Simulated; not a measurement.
# Collinear magnetic orders of KRuF6

A self-consistent run ends on one state, which hangs on the start. Several orders of KRuF6 are therefore started and their energies compared.

Calculated with an electronic-structure code; PBEsol; plane-wave spin-polarised DFT, collinear, default PAW files, self-consistent single point.

This is a report of a sequence of runs, with most program output left out.

## 1. Starting point

Symmetry: R-3m, No. 166, trigonal system. The conventional cell has a = 7.486 Å, b = 7.486 Å, c = 7.302 Å, α = 90.00°, β = 90.00°, γ = 120.00°. Nearest to K lie 12 F at 2.81 to 2.96 Å. Nearest to Ru lie 6 F at 1.87 Å. F has 1 Ru at 1.87 Å and 2 K at 2.81 to 2.96 Å nearest. Farther neighbours and most contacts between anions are not listed.

Structure file:

```cif
data_structure
_symmetry_space_group_name_H-M 'R-3m:H'
_symmetry_Int_Tables_number 166
_cell_length_a 7.4862
_cell_length_b 7.4862
_cell_length_c 7.3020
_cell_angle_alpha 90.000
_cell_angle_beta 90.000
_cell_angle_gamma 120.000
_cell_volume 354.40
loop_
_atom_site_label
_atom_site_type_symbol
_atom_site_symmetry_multiplicity
_atom_site_Wyckoff_symbol
_atom_site_fract_x
_atom_site_fract_y
_atom_site_fract_z
_atom_site_occupancy
K1 K 3 b 0.00000 0.00000 0.50000 1
Ru1 Ru 3 a 0.00000 0.00000 0.00000 1
F1 F 18 h 0.78307 0.56614 0.48522 1
```

## 2. Run 1 (ferro +)

The first start has every moment pointing the same way.

input.yaml

```yaml
crystal:
  lattice:
    - [3.7431099244, 2.1610855224, 2.4339904309]
    - [-3.7431099244, 2.1610855224, 2.4339904309]
    - [0.0, -4.3221710449, 2.4339904309]
  atoms:
    - { symbol: K, position: [0.5, 0.5, 0.5] }
    - { symbol: Ru, position: [0.0, 0.0, 0.0], spin: 2.0 }
    - { symbol: F, position: [0.2682843, 0.2682843, 0.91907673] }
    - { symbol: F, position: [0.2682843, 0.91907673, 0.2682843] }
    - { symbol: F, position: [0.7317157, 0.08092327, 0.7317157] }
    - { symbol: F, position: [0.7317157, 0.7317157, 0.08092327] }
    - { symbol: F, position: [0.08092327, 0.7317157, 0.7317157] }
    - { symbol: F, position: [0.91907673, 0.2682843, 0.2682843] }
magnetization:
  spin_polarized: true
kpoints:
  mp_grid: { grid: [6, 6, 6] }
hamiltonian:
  xc: pbesol
scf:
  occupations: { method: fermi_dirac, width: 0.02 }
checkpoint:
  write: ground.run
  compress: false
  write_wavefunctions: false
  write_every: 100000
```

Started as:

```bash
> dft run input.yaml --threads 4 --pin off --max-ram 8192MiB --backend cpu --events-out ev --progress --plain --runs-dir out
```

Run time: 4.9 s. Hardware: 4 threads of AMD EPYC 9R14 (Zen 4), shared host; peak memory 0.59 GiB; 15 s of CPU time.

Site moment by atom:

```
atom  site moment (μB)
  K1              0.00
 Ru2              1.53
  F3              0.13
  F4              0.13
  F5              0.13
  F6              0.13
  F7              0.13
  F8              0.13
```

The run ends ferromagnetic, with moments up to 1.53 μB.

## 3. Order 2, typed as antiferro q=(1/2,1/2,1/2) +−

Wavevectors q are in fractions of the reciprocal vectors of the first cell as typed.

Opposed moments come next; the k mesh has the same density, so that energies compare.

This order needs a doubled cell of 16 atoms.

input.yaml

```yaml
crystal:
  lattice:
    - [7.4862198488, 4.3221710448, 4.8679808618]
    - [0.0, 4.3221710448, 4.8679808618]
    - [3.7431099244, -2.1610855225, 4.8679808618]
  atoms:
    - { symbol: K, position: [0.75, 0.5, 0.5] }
    - { symbol: K, position: [0.25, 0.5, 0.5] }
    - { symbol: Ru, position: [0.0, 0.0, 0.0], spin: 2.0 }
    - { symbol: Ru, position: [0.5, 0.0, 0.0], spin: -2.0 }
    - { symbol: F, position: [0.540461635, 0.2682843, 0.91907673] }
    - { symbol: F, position: [0.040461635, 0.2682843, 0.91907673] }
    - { symbol: F, position: [0.540461635, 0.91907673, 0.2682843] }
    - { symbol: F, position: [0.040461635, 0.91907673, 0.2682843] }
    - { symbol: F, position: [0.959538365, 0.08092327, 0.7317157] }
    - { symbol: F, position: [0.459538365, 0.08092327, 0.7317157] }
    - { symbol: F, position: [0.959538365, 0.7317157, 0.08092327] }
    - { symbol: F, position: [0.459538365, 0.7317157, 0.08092327] }
    - { symbol: F, position: [0.308745935, 0.7317157, 0.7317157] }
    - { symbol: F, position: [0.808745935, 0.7317157, 0.7317157] }
    - { symbol: F, position: [0.191254065, 0.2682843, 0.2682843] }
    - { symbol: F, position: [0.691254065, 0.2682843, 0.2682843] }
magnetization:
  spin_polarized: true
kpoints:
  mp_grid: { grid: [3, 6, 6] }
hamiltonian:
  xc: pbesol
scf:
  occupations: { method: fermi_dirac, width: 0.02 }
checkpoint:
  write: ground.run
  compress: false
  write_wavefunctions: false
  write_every: 100000
output:
  write_density: true
  write_potential: true
  elf: true
  volumetric_format: npy
```

It took 7.8 s on 4 threads; peak memory 1.1 GiB; 27 s of CPU time.

Site moment by atom:

```
atom  site moment (μB)
  K1              0.00
  K2              0.00
 Ru3              1.52
 Ru4             -1.52
  F5             -0.13
  F6              0.13
  F7             -0.13
  F8              0.13
  F9              0.13
 F10             -0.13
 F11              0.13
 F12             -0.13
 F13              0.13
 F14             -0.13
 F15             -0.13
 F16              0.13
```

The run ends antiferromagnetic, with moments up to 1.52 μB, 0.926 meV an atom below the first run in free energy.

## 4. Start 3: antiferro q=(0,0,1/2) +−

The density is converged from the given moments; the state reached depends on that start.

This order needs a doubled cell of 16 atoms.

This run holds the same structure in another cell (a 9.921 → 4.960 Å, b 6.510 → 4.960 Å, c 6.510 → 9.921 Å, α 70.2 → 98.0°, β 49.0 → 98.0°, γ 49.0 → 98.0°).

input.yaml

```yaml
crystal:
  lattice:
    - [3.7431099244, 2.1610855224, 2.4339904309]
    - [-3.7431099244, 2.1610855224, 2.4339904309]
    - [0.0, -8.6443420898, 4.8679808618]
  atoms:
    - { symbol: K, position: [0.5, 0.5, 0.25] }
    - { symbol: K, position: [0.5, 0.5, 0.75] }
    - { symbol: Ru, position: [0.0, 0.0, 0.0], spin: 2.0 }
    - { symbol: Ru, position: [0.0, 0.0, 0.5], spin: -2.0 }
    - { symbol: F, position: [0.2682843, 0.2682843, 0.459538365] }
    - { symbol: F, position: [0.2682843, 0.2682843, 0.959538365] }
    - { symbol: F, position: [0.2682843, 0.91907673, 0.13414215] }
    - { symbol: F, position: [0.2682843, 0.91907673, 0.63414215] }
    - { symbol: F, position: [0.7317157, 0.08092327, 0.36585785] }
    - { symbol: F, position: [0.7317157, 0.08092327, 0.86585785] }
    - { symbol: F, position: [0.7317157, 0.7317157, 0.040461635] }
    - { symbol: F, position: [0.7317157, 0.7317157, 0.540461635] }
    - { symbol: F, position: [0.08092327, 0.7317157, 0.36585785] }
    - { symbol: F, position: [0.08092327, 0.7317157, 0.86585785] }
    - { symbol: F, position: [0.91907673, 0.2682843, 0.13414215] }
    - { symbol: F, position: [0.91907673, 0.2682843, 0.63414215] }
magnetization:
  spin_polarized: true
kpoints:
  mp_grid: { grid: [6, 6, 3] }
hamiltonian:
  xc: pbesol
scf:
  occupations: { method: fermi_dirac, width: 0.02 }
checkpoint:
  write: ground.run
  compress: false
  write_wavefunctions: false
  write_every: 100000
```

The job ended after 13 s (4 threads; peak memory 1.4 GiB).

Site moment by atom:

```
atom  site moment (μB)
  K1              0.00
  K2              0.00
 Ru3              1.52
 Ru4             -1.52
  F5             -0.13
  F6              0.13
  F7              0.13
  F8             -0.13
  F9             -0.13
 F10              0.13
 F11              0.13
 F12             -0.13
 F13             -0.13
 F14              0.13
 F15              0.13
 F16             -0.13
```

The run ends antiferromagnetic, with moments up to 1.52 μB, 0.320 meV an atom below the first run in free energy.

## 5. Order 4, typed as antiferro q=(0,1/2,1/2) +−

The cell is doubled to 16 atoms to hold this order.

This run holds the same structure in another cell (b 4.960 → 9.921 Å, c 9.921 → 6.510 Å, α 98.0 → 49.0°, β 98.0 → 102.2°).

input.yaml

```yaml
crystal:
  lattice:
    - [3.7431099244, 2.1610855224, 2.4339904309]
    - [-7.4862198488, 4.3221710448, 4.8679808618]
    - [-3.7431099244, -2.1610855225, 4.8679808618]
  atoms:
    - { symbol: K, position: [0.5, 0.0, 0.5] }
    - { symbol: K, position: [0.5, 0.5, 0.5] }
    - { symbol: Ru, position: [0.0, 0.0, 0.0], spin: 2.0 }
    - { symbol: Ru, position: [0.0, 0.5, 0.0], spin: -2.0 }
    - { symbol: F, position: [0.2682843, 0.674603785, 0.91907673] }
    - { symbol: F, position: [0.2682843, 0.174603785, 0.91907673] }
    - { symbol: F, position: [0.2682843, 0.325396215, 0.2682843] }
    - { symbol: F, position: [0.2682843, 0.825396215, 0.2682843] }
    - { symbol: F, position: [0.7317157, 0.674603785, 0.7317157] }
    - { symbol: F, position: [0.7317157, 0.174603785, 0.7317157] }
    - { symbol: F, position: [0.7317157, 0.325396215, 0.08092327] }
    - { symbol: F, position: [0.7317157, 0.825396215, 0.08092327] }
    - { symbol: F, position: [0.08092327, 0.0, 0.7317157] }
    - { symbol: F, position: [0.08092327, 0.5, 0.7317157] }
    - { symbol: F, position: [0.91907673, 0.0, 0.2682843] }
    - { symbol: F, position: [0.91907673, 0.5, 0.2682843] }
magnetization:
  spin_polarized: true
kpoints:
  mp_grid: { grid: [6, 3, 6] }
hamiltonian:
  xc: pbesol
scf:
  occupations: { method: fermi_dirac, width: 0.02 }
checkpoint:
  write: ground.run
  compress: false
  write_wavefunctions: false
  write_every: 100000
```

Run time: 15 s. Hardware: 4 threads; peak memory 1.4 GiB.

The run ends antiferromagnetic, with moments up to 1.52 μB, 0.616 meV an atom below the first run in free energy.

## 6. Energies of the orders

Lowest of the starts tried; no proof of the ground state. Ranking, by row:

```
                 typed order        final state  order kept  energy over the lowest (meV an atom)  energy (meV a magnetic atom)  largest moment (μB)  net moment (μB a cell)  atoms
antiferro q=(1/2,1/2,1/2) +-  antiferromagnetic         yes                                     0                             0                1.519                       0     16
  antiferro q=(0,1/2,1/2) +-  antiferromagnetic         yes                                 0.309                         2.474                1.521                       0     16
    antiferro q=(0,0,1/2) +-  antiferromagnetic         yes                                 0.605                         4.843                1.524                       0     16
                     ferro +      ferromagnetic         yes                                 0.926                         7.406                1.526                       3      8
```

## 7. Do the couplings give these energies?

Couplings from a run on the lowest state (constrained moments), the nearest shells, then any above a tenth of the largest J:

```
 pair  distance (Å)  mean J (meV)  range within the shell (meV)
Ru–Ru          4.96        -0.606                             0
Ru–Ru          6.51       0.00132                             0
Ru–Ru          7.30       -0.0110                             0
Ru–Ru          7.49      -0.00539                             0
Ru–Ru          8.98       -0.0011                             0
Ru–Ru          9.92        9.1e-4                             0
Ru–Ru         10.46        3.0e-5                             0
```

With E = −Σ J e·e over ordered pairs, summed pair by pair out to 10.65 Å, the orders cost (meV a magnetic atom):

```
                 typed order  self-consistent  from the couplings
antiferro q=(1/2,1/2,1/2) +-              0.0                 0.0
  antiferro q=(0,1/2,1/2) +-              2.5                 2.4
    antiferro q=(0,0,1/2) +-              4.8                 4.8
                     ferro +              7.4                 7.3
```

## 8. Results

```
lowest state found                : antiferromagnetic (typed antiferro q=(1/2,1/2,1/2) +−)
largest site moment in that state : 1.52 μB
net moment a cell in that state   : 0 μB
next state                        : antiferromagnetic, 2.47 meV a magnetic atom higher
```

What this shows: Of the runs that finished, the antiferromagnetic state from the start «antiferro q=(1/2,1/2,1/2) +−» lies lowest, with moments up to 1.52 μB, 2.5 meV a magnetic atom below the next, another antiferromagnetic state. The moments on Ru change by no more than 1 % between the orders, so they keep their size. The couplings rank the orders as the self-consistent runs do; the largest miss is 0.0760 meV, on an order at 7.41 meV.

To bear in mind: Only 4 distinct collinear end states were compared; further patterns, canted and longer-period orders are not in the ranking. The cell is a computed entry of a database, at its computed volume; whether it is the phase that this substance takes at low temperature was not checked, so the results belong to this structure alone. The self-consistent state leaves out spin–orbit coupling, though moments sit on 4d or 5d atoms.

[Logs and program files are shortened in this print: banners, set-up blocks, solver, clock and traceback lines can be left out without a mark of their own.]

[Logs are printed without paths, hosts, clocks, repeated set-up lines and the standing remarks that a program may print on its own settings, such as how far it seeks lower states.]

[Hosts, paths, dates, database ids (printed as entryN), source tags and the programs' standing remarks are cut or masked in the printed files.]

[Where a cell is said to come from a database of computed structures, the database is the Materials Project.]
